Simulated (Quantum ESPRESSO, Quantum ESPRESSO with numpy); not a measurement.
## What limits the mobility in TlCl

Estimate the carrier mobilities of TlCl from masses, dielectric constants, phonons and deformation potentials. The cell was relaxed beforehand at this level; its volume lies 11.0 % under that of the starting entry.

Program: Quantum ESPRESSO 7.5. Level of theory: DFT LDA, scalar-relativistic, plane waves, PseudoDojo norm-conserving pseudopotentials. Results are calculated unless marked as measured.

Report form: the programs' logs are mostly left out.

### Step 1. The structure

The structure is cubic, space group Fm-3m (No. 225). The conventional cell has a = 6.194 Å, b = 6.194 Å, c = 6.194 Å, α = 90.00°, β = 90.00°, γ = 90.00°. Nearest to Tl lie 6 Cl at 3.10 Å. Cl has 6 Tl at 3.10 Å nearest. Farther neighbours and most contacts between anions are not listed.

### Step 2. Ground state

The self-consistent density of the unstrained cell, on which its band runs build.

scf.in reads:

```
 &control
    calculation='scf',
    prefix='x',
    outdir='./tmp',
    pseudo_dir='./pseudo',
    tprnfor=.true.,
    tstress=.true.,
 /
 &system
    ibrav=0,
    nat=2,
    ntyp=2,
    ecutwfc=62.0,
    occupations='fixed',
    nbnd=12,
 /
 &electrons
    conv_thr=1.0d-12,
    mixing_beta=0.7,
    electron_maxstep=100,
 /
ATOMIC_SPECIES
 Tl    204.3800  Tl.upf
 Cl     35.4500  Cl.upf
CELL_PARAMETERS angstrom
     0.000000000    3.096905610    3.096905610
     3.096905610    0.000000000    3.096905610
     3.096905610    3.096905610    0.000000000
ATOMIC_POSITIONS crystal
 Tl     0.000000000   0.000000000   0.000000000
 Cl     0.500000000   0.500000000   0.500000000
K_POINTS automatic
 6 6 6 0 0 0
```

Launch:

```
OMP_NUM_THREADS=1 mpirun -n 4 pw.x -nk 4 -in scf.in > scf.out
```

Run time: 4.1 s. Hardware: 4 MPI ranks of Arm Neoverse V2, shared host; peak memory 0.08 GiB; 16 s of CPU time.

Numbers from this step:

```yaml
free_energy: -2099.0777 eV
energy_per_atom: -1049.5389 eV
volume_per_atom: 29.70 Å³
pressure: -0.016 GPa
gap_on_the_ground_state_mesh: 1.730 eV
```

At this level the gap is 1.73 eV on the k-mesh of the self-consistent run, which can miss the band edges.

### Step 3. Effective masses

The curvature is taken from levels at small steps around each extremum, in 13 directions and at two step lengths.

bands.in reads:

```
 &control
  verbosity = 'high'
    calculation='bands',
    prefix='x',
    outdir='./tmp',
    pseudo_dir='./pseudo',
 /
 &system
  nbnd = 18
    ibrav=0,
    nat=2,
    ntyp=2,
    ecutwfc=62.0,
    occupations='fixed',
 /
 &electrons
  diago_full_acc = .true.
  diago_thr_init = 1.0d-9
    conv_thr=1.0d-12,
    mixing_beta=0.7,
    electron_maxstep=100,
 /
ATOMIC_SPECIES
 Tl    204.3800  Tl.upf
 Cl     35.4500  Cl.upf
CELL_PARAMETERS angstrom
     0.000000000    3.096905610    3.096905610
     3.096905610    0.000000000    3.096905610
     3.096905610    3.096905610    0.000000000
ATOMIC_POSITIONS crystal
 Tl     0.000000000   0.000000000   0.000000000
 Cl     0.500000000   0.500000000   0.500000000
K_POINTS crystal
 106
   0.000000000  0.000000000 -0.500000000 1
   0.000000000  0.019715513 -0.480284487 1
   0.019715513  0.000000000 -0.480284487 1
   0.019715513  0.019715513 -0.500000000 1
   0.013940973  0.013940973 -0.472118053 1
  -0.013940973  0.013940973 -0.500000000 1
   0.013940973  0.027881947 -0.486059027 1
  -0.013940973  0.000000000 -0.486059027 1
      [... 98 more points cut here ...]
```

Launch:

```
OMP_NUM_THREADS=1 mpirun -n 4 pw.x -nk 4 -in bands.in > bands.out
```

Wall time 18 s (4 MPI ranks); peak memory 0.08 GiB.

This step gave:

```yaml
gap: 1.730 eV
least_direct_gap_at_the_extrema: 1.730 eV
```

Principal masses from central differences at 0.008 and 0.03 1/Å; none where several bands meet, where no mass tensor could be fitted or where the gap at the point is too small for a parabola; 0.04 and 0.08 1/Å away from Γ, extrapolated to zero step, since the plane-wave count jumps with k. Band extrema:

```csv
band,point,k1,k2,k3,valleys in the zone,degeneracy,E - E_VBM (eV),direct gap there (eV),m1 (m_e),m2 (m_e),m3 (m_e),DOS mass of one valley (m_e),conductivity mass (m_e),non-parabolicity (1/eV)
conduction,L,0,0,-0.5,4,1,1.73,1.73,0.228,0.334,0.334,0.294,0.289,-
valence,L,0,0,-0.5,4,1,0,1.73,0.302,0.372,0.372,0.347,0.345,-
```

The refined gap is 1.730 eV, within a few meV of the value on the ground-state mesh. Spin–orbit coupling is left out, and with these heavy atoms it can move the edges and change the masses.

### Step 4. Deformation potentials

Levels of different cells share no zero. Differences between bands need none; single edges are taken against the potential at the nuclei.

This step: DFT LDA, scalar-relativistic, plane waves, PseudoDojo norm-conserving pseudopotentials (Quantum ESPRESSO with numpy post-processing).

Numbers from this step:

* bulk modulus: 29.6 GPa
* conduction volume potential: -0.037 eV, from the electrostatic potential at the nuclei
* valence volume potential: -4.366 eV, from the electrostatic potential at the nuclei
* C11: 66.8 GPa
* C12: 10.8 GPa
* C44: 2.8 GPa
* Ξu of the L valleys: 3.938 eV, Herring-Vogt Xi_u of that conduction valley
* effective acoustic potentials: 2.98 eV, electrons, as the scattering model takes them: the volume part, with a shear part where a uniaxial potential or b and d were obtained; below cubic symmetry the r.m.s. over the strain directions that were run, each counted once
* volume deformation potential of the gap: 4.329 eV, dE_gap/dlnV
* pressure coefficient of the gap: -146.4 meV/GPa

Central differences at +-0.01; hydro per unit volume strain; trig: xy = yz = xz; mean over a degenerate set; potential at the nuclei: smooth potential under a Gaussian of 0.2 Å, mean over atoms; neither reference gives absolute potentials. Deformation, by row:

```csv
strain,band,point,kx (Å⁻¹),ky (Å⁻¹),kz (Å⁻¹),"dE/d(strain), from the electrostatic potential at the nuclei (eV)",the same from the deepest semicore band (eV),lowest branch less the mean (eV),highest branch less the mean (eV)
hydro,conduction,L,0.507,-0.507,0.507,-0.037,-,-,-
hydro,valence,L,0.507,-0.507,0.507,-4.366,-,-,-
zz,conduction,L,0.507,-0.507,0.507,-0.034,-,-,-
zz,valence,L,0.507,-0.507,0.507,-4.369,-,-,-
trig,conduction,L,0.507,-0.507,0.507,-2.636,-,-,-
trig,conduction,L,-0.507,-0.507,-0.507,7.865,-,-,-
trig,valence,L,0.507,-0.507,0.507,-1.436,-,-,-
trig,valence,L,-0.507,-0.507,-0.507,4.303,-,-,-
```

One per cent more volume, by uniform scaling, moves the gap of 1.73 eV by +43 meV.

### Step 5. Linear response at Γ

The response to fields and displacements at Γ gives ε∞, the Born charges and the optical modes.

This step: DFT LDA, scalar-relativistic, plane waves, PseudoDojo norm-conserving pseudopotentials (Quantum ESPRESSO 7.5).

ph.in reads:

```
phonons
 &inputph
    prefix='x',
    outdir='./tmp',
    fildyn='g.dyn',
    tr2_ph=1.0d-16,
    epsil=.true.,
 /
0.000000000 0.000000000 0.000000000
```

scf.in is that of step 2.

Launch:

```
OMP_NUM_THREADS=1 mpirun -n 4 ph.x -nk 4 -in ph.in > ph.out
```

Elapsed: 71 s, on 4 MPI ranks; peak memory 0.24 GiB.

Numbers from this step:

| Property | Result |
| --- | --- |
| Γ frequencies | 3.68, 3.68, 3.68, 90.28, 90.28, 90.28 cm⁻¹ (negative: imaginary), no sum rule, no LO-TO term |
| Γ symmetry | T_1u G_15 G_4- I, T_1u G_15 G_4- I, T_1u G_15 G_4- I, T_1u G_15 G_4- I, T_1u G_15 G_4- I, T_1u G_15 G_4- I |

ε∞:

```
5.28 0.00 0.00
0.00 5.28 0.00
0.00 0.00 5.28
```

Born charge (rows field, columns displacement), before the sum rule (e), principal values of the symmetric part by kind of site:

```csv
atom,atoms with these values,low,middle,high,mean
Tl1,1,1.90,1.90,1.90,1.90
Cl2,1,-1.91,-1.91,-1.91,-1.91
```

In full for Tl1:

```
1.90 0.00 0.00
0.00 1.90 0.00
0.00 0.00 1.90
```

Normalised displacements of the dynamical-matrix file; no sum rule. The modes at Γ (shares of kinetic energy by element, %):

```csv
mode,frequency (cm⁻¹),symmetry,Tl %,Cl %
1,3.7,T_1u G_15 G_4- I,85,15
2,3.7,T_1u G_15 G_4- I,85,15
3,3.7,T_1u G_15 G_4- I,85,15
4,90.3,T_1u G_15 G_4- I,15,85
5,90.3,T_1u G_15 G_4- I,15,85
6,90.3,T_1u G_15 G_4- I,15,85
```

Displacements in mode 5 (90.3 cm⁻¹), the largest set to 1:
```
Tl1 -0.16 -0.07 -0.17
Cl2  0.92  0.40  1.00
```

The ε∞ is isotropic, 5.28. Mean Born charge (rows field, columns displacement), before the sum rule: Tl1 1.90, Cl2 -1.91 e.

### Step 6. dynmat.x

The dynamical matrix is diagonalised with the sum rule, and the modes' dipoles give the ionic part of the static constant.

dynmat.in reads:

```
 &input
    fildyn='g.dyn',
    asr='simple',
    fileig='dynmat.eig',
    lperm=.true.,
 /
```

Launch:

```
dynmat.x -in dynmat.in > dynmat.out
```

Elapsed: 0.46 s, on 1 thread; peak memory 0.24 GiB.

This step gave:

```
frequencies : 0, 0, 0, 90.06, 90.06, 90.06 cm⁻¹
```

Unit eigenvectors of the mass-weighted matrix after the sum rule; no LO-TO term. The modes at Γ (shares of kinetic energy by element, %):

```csv
mode,frequency (cm⁻¹),symmetry,Tl %,Cl %
1,0.0,T_1u G_15 G_4- I,85,15
2,0.0,T_1u G_15 G_4- I,85,15
3,0.0,T_1u G_15 G_4- I,85,15
4,90.1,T_1u G_15 G_4- I,15,85
5,90.1,T_1u G_15 G_4- I,15,85
6,90.1,T_1u G_15 G_4- I,15,85
```

Each mode apart, no LO-TO term. Infrared lines, with heights relative to the strongest:

```csv
position (cm⁻¹),lines merged,label,"IR intensity, relative"
90,3,T_1u G_15 G_4- I,100
```

ε₀ (ions relaxed, fixed cell):

```
17.52  0.00  0.00
 0.00 17.52  0.00
 0.00  0.00 17.52
```

The highest mode in this list at Γ, 90.1 cm⁻¹, is mostly motion of Cl (85 % of the kinetic energy). The strongest infrared line lies at 90 cm⁻¹ (T_1u G_15 G_4- I).

### Step 7. Zone-centre modes with the field of longitudinal waves

dynmat.in reads:

```
 &input
    fildyn='g.dyn',
    asr='simple',
    fileig='dynmat.eig',
    q(1)=1.0,
    q(2)=0.0,
    q(3)=0.0,
 /
```

Launch:

```
dynmat.x -in dynmat.in > dynmat.out
```

The job ended after 0.47 s (1 thread; peak memory 0.24 GiB).

Numbers from this step:

```
frequencies : 0, 0, 0, 90.06, 90.06, 164.0 cm⁻¹
```

### Step 8. Models fed with these numbers

The masses and dielectric data now enter closed formulas: Feynman's polaron for polar coupling, and, with the potentials and the stiffness, relaxation times for acoustic, polar and impurity scattering.

This step: DFT LDA, scalar-relativistic, plane waves, PseudoDojo norm-conserving pseudopotentials (Quantum ESPRESSO with numpy post-processing).

This step gave:

* electron hydrogenic level: 12.8 meV, effective-mass donor or acceptor, conductivity mass and static constant
* electron bohr radius: 32.1 Å
* hole hydrogenic level: 15.3 meV, effective-mass donor or acceptor, conductivity mass and static constant
* hole bohr radius: 26.9 Å
* Fröhlich estimate of the gap shift: -78.7 meV, zero-point, weak-coupling estimate
* Wannier exciton binding: 76.7, 6.97 meV, with eps_inf and with eps_static

Parabolic valleys; elastic rates added, polar scattering with in-scattering (Rode's ladder). Electrons at 300 K, model:

```csv
n = N_ionised (cm^-3),mobility (cm²/Vs),|S| (uV/K),conductivity (S/cm),power factor (uW/cm K²)
1.00e15,77,1055,0.0123,0.0137
1.00e16,76.8,857,0.123,0.0904
1.00e17,76,660,1.22,0.53
1.00e18,73.1,466,11.7,2.54
1.00e19,70.5,277,113,8.64
1.00e20,82.6,110,1320,16.1
```

Isotropic Froehlich model, one effective LO mode; binding, v, w, mass and radius near 0 K, while the mobility takes v and w at 300 K. Polarons, by row:

```csv
carrier,Froehlich alpha,alpha hw (meV),Feynman binding energy (meV),v,w,model mass v²/w² (band masses),radius (Å),Hellwarth mobility at 300 K (cm²/Vs)
electron,1.85,37.7,38.8,3.18,2.69,1.39,46.3,54.2
hole,2.01,41,42.3,3.2,2.67,1.44,40.7,40.5
```

300 K, model. The mobility, electron, mobility by carriers:

```csv
carriers (cm^-3),"mobility, electron, mobility (cm²/Vs)"
1.0e15,77
1.0e16,76.8
1.0e17,76
1.0e18,73.1
1.0e19,70.5
1.0e20,82.6
```

Models at n = N_ionised = 1e16 cm^-3; no intervalley or optical deformation scattering. The electron mobility by temperature; values in cm²/Vs:

```csv
temperature (K),Hellwarth polaron,acoustic,polar optical,impurity,total
100,171,36200,497,33800,464
150,96.4,19700,191,54200,186
200,72.7,12800,120,76500,118
300,54.2,6970,78,1.3e5,76.8
400,45.9,4530,63.2,1.8e5,62
500,40.9,3240,55.2,2.4e5,54
700,34.8,1960,46.1,3.7e5,44.6
```

Models at n = N_ionised = 1e16 cm^-3; no intervalley or optical deformation scattering. Hole mobility, Hellwarth polaron against temperature:

```csv
temperature (K),"hole mobility, Hellwarth polaron (cm²/Vs)"
100,126
150,71.4
200,54
300,40.5
400,34.4
500,30.7
700,26.2
```

Formulas: α = (e²/4πε₀ħ)(1/ε∞ − 1/ε₀)√(m/2ħω) with the density-of-states mass of one valley; Feynman's variational v and w at temperature (Ōsaka), with Hellwarth's mobility on the conductivity mass; acoustic rate ∝ D² kT g(E)/C; Brooks–Herring impurities; elastic rates added at each energy, and the polar term solved with its in-scattering on Rode's ladder of energies E ± ħω; hydrogenic level 13.6 eV · m/ε₀² on the conductivity mass. The relaxation-time rows were computed again from the same inputs, since a first pass had left out the in-scattering and read low.

The models took:

| Item | Value |
| --- | --- |
| masses from | DFT LDA, scalar-relativistic, plane waves, PseudoDojo norm-conserving pseudopotentials  |
| coupling from | DFT LDA, scalar-relativistic, plane waves, PseudoDojo norm-conserving pseudopotentials  |
| ε∞ | 5.283  |
| ε static | 17.52  |
| LO energy | 20.34 meV, effective (Hellwarth-Biaggio B) |
| longitudinal modulus | 46.7 GPa |
| potential reference | electrostatic potential at the nuclei  |
| electron DOS mass | 0.294 m_e, one valley and band |
| electron conductivity mass | 0.289 m_e |
| electron valleys or bands | 4  |
| electron deformation potential | 2.98 eV (0.5 at least) |
| hole DOS mass | 0.347 m_e, one valley and band |
| hole conductivity mass | 0.345 m_e |
| hole valleys or bands | 4  |

### Step 9. Summary of results

| Property | Result |
| --- | --- |
| electron polaron | α = 1.85, binding 38.8 meV, Hellwarth mobility (polar modes) 54.2 cm²/Vs at 300 K |
| hole polaron | α = 2.01, binding 42.3 meV, Hellwarth mobility (polar modes) 40.5 cm²/Vs at 300 K |
| electron mobility, model, 300 K, 1e17 cm⁻³ | 76 cm²/Vs |
| electron hydrogenic level | 12.8 meV, effective-mass donor or acceptor, conductivity mass and static constant |
| electron bohr radius | 32.1 Å |
| hole hydrogenic level | 15.3 meV, effective-mass donor or acceptor, conductivity mass and static constant |
| hole bohr radius | 26.9 Å |
| Fröhlich estimate of the gap shift | -78.7 meV, zero-point, weak-coupling estimate |
| Wannier exciton binding | 76.7, 6.97 meV, with eps_inf and with eps_static |

**Reading.** The relaxation-time mobilities include in-scattering, computed again from the inputs after a first pass without it. Both carriers couple with intermediate strength, and form large polarons of raised mass. No relaxation-time mobility is given for the hole: the model takes no shear part into its acoustic potential for this edge. The continuum model cannot tell whether a carrier traps itself on a few atoms, as holes do in many halides and oxides. Two models stand side by side: the polaron model dresses the carrier and counts polar modes alone, while the relaxation-time model keeps the bare mass and adds acoustic and impurity scattering, so their mobilities need not agree. Hellwarth's formula also reads low where kT is well under the phonon energy, by about 3kT/2ħω. For electrons at 300 K and 1e16 cm⁻³ the polar optical scattering limits the model's mobility. These are closed-form models on parabolic, isotropic bands, good for trends. They leave out intervalley, optical deformation and piezoelectric scattering, so where polar coupling is weak the mobilities can be several times too high, for holes up to ten times. Semilocal functionals usually give gaps that are too small, and light masses that are too light along with them. Spin–orbit coupling is left out, which can shift and split bands of the heavier elements.

[Launcher and loader lines and one remark on files are left out of these logs.]

[Logs are printed without paths, hosts, clocks, repeated set-up lines and the standing remarks that a program may print on its own settings, such as how far it seeks lower states.]

[Hosts, paths, dates, database ids (printed as entryN), source tags and the programs' standing remarks are cut or masked in the printed files.]
